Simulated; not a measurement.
# The (100) face of LiPd (12-atom slab): surface electronic structure

Wanted: the bands by layer, the work function or ionisation potential, and valence spectra of the (100) face of LiPd (12-atom slab).

Program: an electronic-structure code. Level of theory: DFT, PBEsol, plane-wave PAW, default files, scalar-relativistic, in the first sound run; inputs show where later runs differ. Results are calculated unless marked as measured.

## Step 1: The starting structure

It takes space group P-6m2 (No. 187, hexagonal). The conventional cell has a = 2.767 Å, b = 2.767 Å, c = 4.131 Å, α = 90.00°, β = 90.00°, γ = 120.00°. Nearest to Pd lie 6 Li at 2.61 Å and 6 Pd at 2.77 Å. Nearest to Li lie 6 Pd at 2.61 Å and 6 Li at 2.77 Å. Farther neighbours are not listed.

## Step 2: The crystal that the slab is cut from

The crystal itself, as given and without relaxation, is the reference for what the surface changes.

input.yaml reads:

```yaml
crystal:
  lattice:
    - [2.7673, 0.0, 0.0]
    - [-1.38365, 2.3965520999, 0.0]
    - [0.0, 0.0, 4.1306]
  atoms:
    - { symbol: Pd, position: [0.3333333333, 0.6666666667, 0.5] }
    - { symbol: Li, position: [0.0, 0.0, 0.0] }
kpoints:
  mp_grid: { grid: [12, 12, 6] }
scf:
  occupations: { method: fermi_dirac, width: 0.05 }
  n_extra_bands: 4
hamiltonian:
  xc: pbesol
  pseudopotentials: { kind: paw }
output:
  forces: true
  stress: true
```

Command:

```
dft run input.yaml --threads 4 --pin off --max-ram 14336MiB --backend cpu --events-out ev --progress --plain --runs-dir out
```

Numbers of over 12 decimals in the logs are rounded to 6 here.

Output:

```text
scf.n_extra_bands = 4 over 11 filled bands (N_el = 21.0): the run solves 15 bands
Engine: dft, aarch64-unknown-linux-gnu
Pseudopotentials: kind: paw
Pseudopotential: Pd, paw, valence charge 18, recommended cutoff 420 eV (normal), Pd.paw
Pseudopotential: Li, paw, valence charge 3, recommended cutoff 420 eV (normal), Li.paw
Functional definition: PBEsol
  exchange = pbesol_x
  correlation = pbesol_c
Crystal: 2 atoms, lattice volume = 27.394 Å³
Basis set: ecut = 420 eV, 553 PW (Γ), exchange–correlation on 40×40×60 points (8 copies of the dense FFT grid, shifted against one another)
Bands: 15, of which v1, the nominal top of the filled ones, is band 11 counted from 1 (10 counted from 0)
Symmetry: 12 space group operations
Space group: P-6m2 (ITA 187), of the structure as read, at distance tolerance 3.0e-5 Å
k-points: 76 of 864 (time reversal used)
Non-local potential: Pd, projectors of the file, l = 0: 2, l = 1: 2, l = 2: 2, l = 3: 1
Non-local potential: Li, projectors of the file, l = 0: 3, l = 1: 2, l = 2: 1
PAW form: soft (Blöchl's): semilocal exchange-correlation on the pseudo side does not see the compensation charge
PAW frozen core: Pd, regenerated for the run's functional, and the local potential with it (the file was generated under x = pbe(κ = 0.804, μ = 0.219515), c = pbe(β = 0.066725))
PAW one-centre angular grid: Pd, 590 points (default); XC on 64 Gauss nodes
PAW one-centre angular grid: Li, 110 points (default); XC on 64 Gauss nodes
Initial density: superposition of atomic densities (neutral atoms: chi_scale 0, normalization atom), corrected by the library's trained network
Initial wavefunctions: pseudopotential atomic-orbital guess
Functional: x = pbesol(κ = 0.804, μ = 0.123457), c = pbesol(β = 0.046)
SCF iter   1: F=—  HF=-7110.451124 eV  |F-HF|=—  |Δ(HF+E_count)|=         —  Δρ=8.70e-3  dr2=2.13e-2  ethr=1.77e-3  ⟨swp⟩=5.7  Hψ=6143  notcnv=0
preconditioner: auto → none  [metal: Δε(μ)=0.110 eV  Ē_g=10.285 eV  σ=0.050 eV  W_gap=0.50  n_scr=2 (ndim 8)  ℏωp=23.5 eV  f_vac=0.000  D(μ)=0.66/eV (n_scr^D=2)  sad-step TF]
SCF iter   2: F=—  HF=-7110.447779 eV  |F-HF|=—  |Δ(HF+E_count)|=   3.34e-3  Δρ=4.17e-3  dr2=5.55e-3  ethr=1.01e-4  ⟨swp⟩=1.2  Hψ=1768  notcnv=0  defer=1
SCF iter   3: F=—  HF=-7110.446726 eV  |F-HF|=—  |Δ(HF+E_count)|=   1.05e-3  Δρ=5.56e-4  dr2=1.05e-4  ethr=2.64e-5  ⟨swp⟩=1.4  Hψ=1241  notcnv=0  defer=1
SCF iter   4: F=—  HF=-7110.446706 eV  |F-HF|=—  |Δ(HF+E_count)|=   1.97e-5  Δρ=7.74e-5  dr2=9.19e-7  ethr=4.99e-7  ⟨swp⟩=2.2  Hψ=1478  notcnv=0  defer=1
SCF iter   5: F=—  HF=-7110.446714 eV  |F-HF|=—  |Δ(HF+E_count)|=   7.19e-6  Δρ=1.39e-5  dr2=1.77e-8  ethr=4.38e-9  ⟨swp⟩=2.3  Hψ=1756  notcnv=0  defer=1
SCF iter   6: F=-7110.446714 eV  HF=-7110.446714 eV  |F-HF|=1.62e-10  |Δ(HF+E_count)|=   1.03e-8  Δρ=1.47e-6  dr2=3.28e-10  ethr=8.43e-11  ⟨swp⟩=1.5  Hψ=3400  notcnv=0
SCF 1 converged in 6 iterations: F = -7110.446714 eV  dr2 = 3.28e-10
  greatest PAW one-centre occupation: 1.000 electrons in one spin orbital (limit 2), on the Li atom at site 1 (counted from 0), in its partial waves of l = 0
SCF converged after 6 iterations
Free energy (F): -7110.446714 eV
Harris-Foulkes:  -7110.446714 eV  (|F-HF|=1.62e-10)
Internal energy: -7110.441577 eV  (E = F + TS)
E sigma→0 (E₀):  -7110.444145 eV
Entropy (-TS):   -0.005136 eV (-2.568 meV/atom)
Fermi energy:    11.880206 eV
--- Per-component energies (eV) ---
  E_band       = -337.849563
  E_kinetic    = 537.736836
  E_local      = -2712.881039  (includes V_loc(G=0)·N_el)
  E_nonlocal   = 185.807329
  E_hartree    = 1109.617952
  E_xc         = -178.734346
  E_vxc        = -225.504194  (∫ρ·V_xc dr)
  E_paw        = -3704.864959  (= ΣΔE_a)
  E_vpaw       = -342.245432  (= ΣTr[D̂ρ^β])
  E_aug_tail   = 0.000229  (compensation charges beyond the density's cutoff)
  E_ewald      = -2347.426105
  E_core_change = 0.302524  (= ΣΔE_core)
  E_smearing   = -0.005136  (= −TS)
  E_closure    = -0.000000  (closes the sum)
  Σ components = -7110.446714   (vs F -7110.446714, Δ=0.00e0)
--- Forces (eV/Å), atoms counted from 1 ---
  atom   1  Pd     0.00000000     0.00000000     0.00000000
  atom   2  Li    -0.00000000     0.00000000     0.00000000
  max |Σ_I F_I| component: 9.25e-18 eV/Å
--- Stress (GPa, compression-positive) ---
       -2.439797       0.000000      -0.000000
       -0.000000      -2.439797      -0.000000
       -0.000000      -0.000000      -0.054117
  P = ⅓ Tr σ = -1.6446 GPa (-16.446 kbar)
```

Wall time 0.7 s (4 threads of Arm Neoverse V2, shared host); peak memory 0.31 GiB.

Numbers from this step:

* free energy: -7110.4467 eV
* energy at zero smearing: -7110.4441 eV
* smearing term TS: 0.005136 eV
* Fermi energy: 11.88 eV
* symmetry operations: 12
* pressure: -1.645 GPa

At -1.6 GPa the cell is away from the equilibrium volume of this level: left free, it would shrink.

## Step 3: Relaxation

System of this step: LiPd. The cell holds 12 atoms: 6 Pd and 6 Li. Its edges and angles: a = 2.767 Å, b = 4.131 Å, c = 26.782 Å, α = 90.0°, β = 90.0°, γ = 90.0°. It derives from LiPd. How the cell was made: stoichiometric; faces unlike. Regions: L1, 1 atom (1 Pd); L2, 1 atom (1 Li); L3, 1 atom (1 Pd); mid, 4 atoms (2 Pd and 2 Li); rest, 5 atoms (3 Li and 2 Pd). Vacuum lies along c.

Levels and vacuum steps follow bond lengths, so the atoms are relaxed first. 5 atoms are held to stand for the bulk. A dipole correction cancels the field between unlike faces.

input.yaml reads:

```yaml
crystal:
  lattice:
    - [2.7673, 0.0, 0.0]
    - [0.0, 4.1306, 0.0]
    - [0.0, 0.0, 26.7816111994]
  atoms:
    - { symbol: Pd, position: [0.260204862, 0.5, 0.738626629] }
    - { symbol: Li, position: [0.760204862, 0.0, 0.7087983] }
    - { symbol: Pd, position: [0.760204862, 0.5, 0.649141643] }
    - { symbol: Li, position: [0.260204862, 0.0, 0.619313315] }
    - { symbol: Pd, position: [0.260204862, 0.5, 0.559656657] }
    - { symbol: Li, position: [0.760204862, 0.0, 0.529828329] }
    - { symbol: Pd, position: [0.760204862, 0.5, 0.470171671] }
    - { symbol: Li, position: [0.260204862, 0.0, 0.440343343] }
    - { symbol: Pd, position: [0.260204862, 0.5, 0.380686685] }
    - { symbol: Li, position: [0.760204862, 0.0, 0.350858357] }
    - { symbol: Pd, position: [0.760204862, 0.5, 0.2912017] }
    - { symbol: Li, position: [0.260204862, 0.0, 0.261373371] }
kpoints:
  mp_grid: { grid: [12, 8, 1] }
scf:
  occupations: { method: fermi_dirac, width: 0.05 }
  n_extra_bands: 11
hamiltonian:
  xc: pbesol
  pseudopotentials: { kind: paw }
output:
  forces: true
  write_potential: true
  volumetric_format: []
efield:
  axis: 3
  dipole_correction: true
relax:
  f_tol: 0.03
  max_steps: 45
  constraints: [{ sites: [7, 8, 9, 10, 11] }]
```

Output:

```text
[...]
Crystal: 12 atoms, lattice volume = 306.130 Å³
Basis set: ecut = 420 eV, 6041 PW (Γ), exchange–correlation on 40×60×360 points (8 copies of the dense FFT grid, shifted against one another)
Bands: 74, of which v1, the nominal top of the filled ones, is band 63 counted from 1 (62 counted from 0)
Symmetry: 4 space group operations
[...]
k-points: 35 of 96
[...]
SCF iter   1: F=—  HF=-42660.728877 eV  |F-HF|=—  |Δ(HF+E_count)|=         —  Δρ=6.13e-3  dr2=1.31e0  ethr=1.77e-3  p=-0.035 e·Å  D=-2.06e-2 V/Å  ΔV_dip=0.55 eV  dr2_dipole=1.21e0  V_vac-E_F(+/−)=4.39/3.83 eV  ⟨swp⟩=8.5  Hψ=11112  notcnv=0  defer=30
efield: sawtooth ramp at fractional position 0.9500 (placed from the atoms, in the widest stretch of the axis that holds none; the zero of the levels goes with the place), width 0.1000; the density the first Hamiltonian is built on has a dipole p = -0.035 e·Å; the dipole correction subtracts the counter field D = -2.06e-2 V/Å, which shifts the + side's vacuum level by +0.55 eV against the − side's; the planar-averaged density in the ramp window peaks in size at 6.9e-5 e/Å³
[...]
SCF iter   2: F=—  HF=-42660.704092 eV  |F-HF|=—  |Δ(HF+E_count)|=   2.48e-2  Δρ=4.83e-3  dr2=9.21e-2  ethr=1.04e-3  p=-0.063 e·Å  D=-3.74e-2 V/Å  ΔV_dip=1.00 eV  dr2_dipole=1.38e-2  V_vac-E_F(+/−)=4.64/3.64 eV  ⟨swp⟩=2.0  Hψ=3276  notcnv=0  defer=87
[...]
SCF iter   7: F=-42660.692134 eV  HF=-42660.692137 eV  |F-HF|=3.49e-6  |Δ(HF+E_count)|=   5.91e-6  Δρ=3.70e-5  dr2=5.12e-6  ethr=1.79e-8  p=-0.068 e·Å  D=-4.02e-2 V/Å  ΔV_dip=1.08 eV  dr2_dipole=5.67e-8  V_vac-E_F(+/−)=4.70/3.62 eV  ⟨swp⟩=11.3  Hψ=23772  notcnv=0
WARN: efield: at this solve's end the planar-averaged density reaches 1.59e-5 e/Å³ inside the ramp window [0.9127, 0.0873] (bound 1e-5 e/Å³), and -7.74e-6 e/Å³ on another of its planes; by the running means of the window's planes the mean density over a ramp is at most 1.02e-5 e/Å³, which is held to the bound (the quickstart, § The vacuum guard, A window that rings); the window's nearer edge stands 4.66 Å from this s [...]
SCF 1 converged in 7 iterations: F = -42660.692134 eV  dr2 = 5.12e-6
[...]
relax step   1: F+E_penalty+E_count = -42660.69213397 eV  Δ(F+E_penalty+E_count) = +0.000e0 eV  max|allowed force component| = 6.658e-1 eV/Å  Δτ_max = 0.0000 Å  (7 SCF iters, dr2 threshold 2.25e-5 eV, accepted)
[...]
iter 1 solved again at ethr=8.46e-4 eV; its pass at ethr=3.10e-3 eV (dr2=1.07e0 eV) is discarded
SCF iter   1: F=—  HF=-42660.847894 eV  |F-HF|=—  |Δ(HF+E_count)|=         —  Δρ=1.01e-2  dr2=9.29e-1  ethr=8.46e-4  p=-0.068 e·Å  D=-4.02e-2 V/Å  ΔV_dip=1.08 eV  dr2_dipole=3.97e-1  V_vac-E_F(+/−)=4.64/3.56 eV  ⟨swp⟩=1.2  Hψ=8878  notcnv=0  defer=68
efield: sawtooth ramp at fractional position 0.9500 (handed on by an earlier solve), width 0.1000; the density the first Hamiltonian is built on has a dipole p = -0.068 e·Å; the dipole correction subtracts the counter field D = -4.02e-2 V/Å, which shifts the + side's vacuum level by +1.08 eV against the − side's; the planar-averaged density in the ramp window peaks in size at 1.1e-5 e/Å³
[...]
SCF iter   2: F=—  HF=-42660.842127 eV  |F-HF|=—  |Δ(HF+E_count)|=   5.77e-3  Δρ=8.40e-3  dr2=3.34e-1  ethr=7.38e-4  p=-0.078 e·Å  D=-4.61e-2 V/Å  ΔV_dip=1.24 eV  dr2_dipole=1.11e-3  V_vac-E_F(+/−)=4.86/3.62 eV  ⟨swp⟩=2.4  Hψ=4334  notcnv=0  defer=69
[...]
SCF iter   6: F=-42660.778461 eV  HF=-42660.778466 eV  |F-HF|=5.20e-6  |Δ(HF+E_count)|=   2.06e-5  Δρ=5.58e-5  dr2=1.49e-5  ethr=2.20e-8  p=-0.065 e·Å  D=-3.86e-2 V/Å  ΔV_dip=1.03 eV  dr2_dipole=3.30e-7  V_vac-E_F(+/−)=4.66/3.62 eV  ⟨swp⟩=11.7  Hψ=23906  notcnv=0
SCF 2 converged in 6 iterations: F = -42660.778461 eV  dr2 = 1.49e-5
[...]
relax step   2: F+E_penalty+E_count = -42660.77846080 eV  Δ(F+E_penalty+E_count) = -8.633e-2 eV  max|allowed force component| = 3.909e-1 eV/Å  Δτ_max = 0.1907 Å  (6 SCF iters, dr2 threshold 2.77e-5 eV, accepted)
[...]
SCF iter   6: F=-42660.804793 eV  HF=-42660.804795 eV  |F-HF|=1.94e-6  |Δ(HF+E_count)|=   1.13e-5  Δρ=3.03e-5  dr2=5.04e-6  ethr=7.58e-9  p=-0.065 e·Å  D=-3.82e-2 V/Å  ΔV_dip=1.02 eV  dr2_dipole=5.66e-9  V_vac-E_F(+/−)=4.64/3.62 eV  ⟨swp⟩=11.3  Hψ=22821  notcnv=0
SCF 3 converged in 6 iterations: F = -42660.804793 eV  dr2 = 5.04e-6
  Residual-converged pass: ⟨swp⟩=1.1  Hψ=2732  notcnv=0  max |occ|·‖R‖ = 7.0e-9 eV (tolerance 1.0e-8 eV)  dr2=5.04e-6  dr2_onsite=1.41e-7  max |Δocc| = 6.7e-11
[...]
relax step   3: F+E_penalty+E_count = -42660.80479345 eV  Δ(F+E_penalty+E_count) = -2.633e-2 eV  max|allowed force component| = 5.685e-2 eV/Å  Δτ_max = 0.0812 Å  (6 SCF iters, dr2 threshold 9.55e-6 eV, accepted)
SCF iter   1: F=—  HF=-42660.818009 eV  |F-HF|=—  |Δ(HF+E_count)|=         —  Δρ=3.14e-3  dr2=3.02e-2  ethr=2.76e-4  p=-0.065 e·Å  D=-3.82e-2 V/Å  ΔV_dip=1.02 eV  dr2_dipole=1.04e-3  V_vac-E_F(+/−)=4.63/3.61 eV  ⟨swp⟩=4.5  Hψ=5411  notcnv=0  defer=83
[...]
SCF iter   8: F=-42660.810026 eV  HF=-42660.810026 eV  |F-HF|=1.89e-9  |Δ(HF+E_count)|=   5.97e-8  Δρ=8.62e-7  dr2=5.11e-9  ethr=7.94e-11  p=-0.063 e·Å  D=-3.74e-2 V/Å  ΔV_dip=1.00 eV  dr2_dipole=6.82e-11  V_vac-E_F(+/−)=4.62/3.62 eV  ⟨swp⟩=9.7  Hψ=17366  notcnv=0
SCF 4 converged in 8 iterations: F = -42660.810026 eV  dr2 = 5.11e-9
relax step   4: F+E_penalty+E_count = -42660.81002618 eV  Δ(F+E_penalty+E_count) = -5.233e-3 eV  max|allowed force component| = 1.215e-2 eV/Å  Δτ_max = 0.0495 Å  (8 SCF iters, accepted)
NSCF: frozen V_eff on 35 k-points
the band table was solved once a step of the walk had ended and its energy, with any forces and stress, was formed, with the checks that follow a solve (12542 applications of the Hamiltonian). They found nothing against the state; the energy, forces and stress were not computed again (output.eigenvalues in the input reference)
WARN: The output density's exchange-correlation potential varies sharply where the density is thin. Do not read a vacuum level from v_tot or v_xc, or from such a field of the output density. On a cell that repeats whose density bears no net charge and no dipole along the vacuum's axis use v_es (v_loc + v_h of the components); under efield.dipole_correction with no amplitude use v_es + v_field, which holds any externa [...]
SCF converged after 8 iterations
Free energy (F): -42660.810026 eV
[...]
Internal energy: -42660.776330 eV  (E = F + TS)
E sigma→0 (E₀):  -42660.793178 eV
Entropy (-TS):   -0.033696 eV (-2.808 meV/atom)
Fermi energy:    4.470013 eV
Dipole field:    D = -0.037375 V/Å  (p = -0.063230 e·Å, saw-weighted, corrected)
Work function:   Φ+ = 4.6210 eV   Φ− = 3.6200 eV
Levels:          The Fermi level and band energies are counted from a zero that moves with the ramp; work functions are not
[...]
--- Forces (eV/Å), atoms counted from 1 ---
  atom   1  Pd     0.00000000    -0.00000000    -0.01071949
  atom   2  Li     0.00000000     0.00000000     0.01214580
  atom   3  Pd     0.00000000     0.00000000     0.00864875
  atom   4  Li     0.00000000     0.00000000     0.00884817
  atom   5  Pd     0.00000000    -0.00000000    -0.00774744
  atom   6  Li     0.00000000     0.00000000     0.01021878
  atom   7  Pd     0.00000000    -0.00000000    -0.00209875
  atom   8  Li     0.00000000     0.00000000     0.02294652
  atom   9  Pd     0.00000000    -0.00000000    -0.17391711
  atom  10  Li     0.00000000    -0.00000000    -0.03727477
  atom  11  Pd     0.00000000     0.00000000     0.46061190
  atom  12  Li     0.00000000    -0.00000000    -0.29170737
  max |Σ_I F_I| component: 4.50e-5 eV/Å
--- Band table (eV; the first three rows and the last of 35) ---
  k-point 0: bands = [... 59 lower, 3.3911, 3.5173, 3.5259, 3.5295, 4.1244, 4.5024, 4.5530, 5.1790, ... 7 higher]
  k-point 1: bands = [... 59 lower, 3.3809, 3.5172, 3.5190, 3.5922, 4.1254, 4.5029, 4.6663, 5.3062, ... 7 higher]
  k-point 2: bands = [... 59 lower, 3.3566, 3.4879, 3.5227, 3.7741, 4.1277, 4.5039, 4.5410, 4.9780, ... 7 higher]
  k-point 34: bands = [... 59 lower, 4.2993, 5.8643, 5.9442, 6.0556, 6.2155, 6.2867, 6.3981, 6.4212, ... 7 higher]
--- Relaxed structure (4 steps of the walk, 4 accepted, 0 SCFs on fresh bases) ---
  F+E_penalty+E_count = -42660.81002618 eV   max|allowed force component| = 1.215e-2 eV/Å
  atoms:
    - { symbol: Pd, position: [0.260204862, 0.500000, 0.727580] }
    - { symbol: Li, position: [0.760205, 2.352960970486074e-18, 0.715336] }
    - { symbol: Pd, position: [0.760205, 0.500000, 0.642619] }
    - { symbol: Li, position: [0.260204862, 7.480965197790785e-19, 0.621392] }
    - { symbol: Pd, position: [0.260204862, 0.500000, 0.556397] }
    - { symbol: Li, position: [0.760205, 1.8556861149275205e-19, 0.530344] }
    - { symbol: Pd, position: [0.760205, 0.500000, 0.468672] }
    - { symbol: Li, position: [0.260204862, 0.0, 0.440343] }
    - { symbol: Pd, position: [0.260204862, 0.500000, 0.380687] }
    - { symbol: Li, position: [0.760205, 0.0, 0.350858357] }
    - { symbol: Pd, position: [0.760205, 0.500000, 0.2912017] }
    - { symbol: Li, position: [0.260204862, 0.0, 0.261373371] }
```

Wall time 67 s (4 threads); peak memory 1 GiB.

Relaxation path:

```tsv
step	energy less that of the first step (eV)	largest force component (eV/Å)
1	0.0000	0.6658
2	-0.0863	0.3909
3	-0.1127	0.0568
4	-0.1179	0.0121
```

The run keeps the 4 symmetry operations that it works with, so distortions that break them were not tested.

The atoms that moved most (Å):

```tsv
atom	dx	dy	dz	length
Pd1	0.000	0.000	-0.296	0.296
Li2	0.000	0.000	0.175	0.175
Pd3	0.000	0.000	-0.175	0.175
Pd5	0.000	0.000	-0.087	0.087
Li4	0.000	0.000	0.056	0.056
Pd7	0.000	0.000	-0.040	0.040
Li6	0.000	0.000	0.014	0.014
```

Numbers from this step:

```yaml
free_energy: -42660.8100 eV
energy_at_zero_smearing: -42660.7932 eV
smearing_term_ts: 0.03370 eV
fermi_energy: 4.470 eV
symmetry_operations: 4
work_function_upper_face: 4.621 eV
work_function_lower_face: 3.620 eV
```

The relaxation ends 9.8 meV an atom lower, with a largest force component of 0.012 eV/Å on the free atoms.

(Continued in part 2 of 3.)

[Logs are printed without paths, hosts, clocks, repeated set-up lines and the standing remarks that a program may print on its own settings, such as how far it seeks lower states.]

[Hosts, paths, dates, database ids (printed as entryN), source tags and the programs' standing remarks are cut or masked in the printed files.]

[Maps of the electrostatic potential energy from the program leave out the sawtooth potential of an applied field or a dipole correction, so their vacuum need not be flat; work functions include it.]
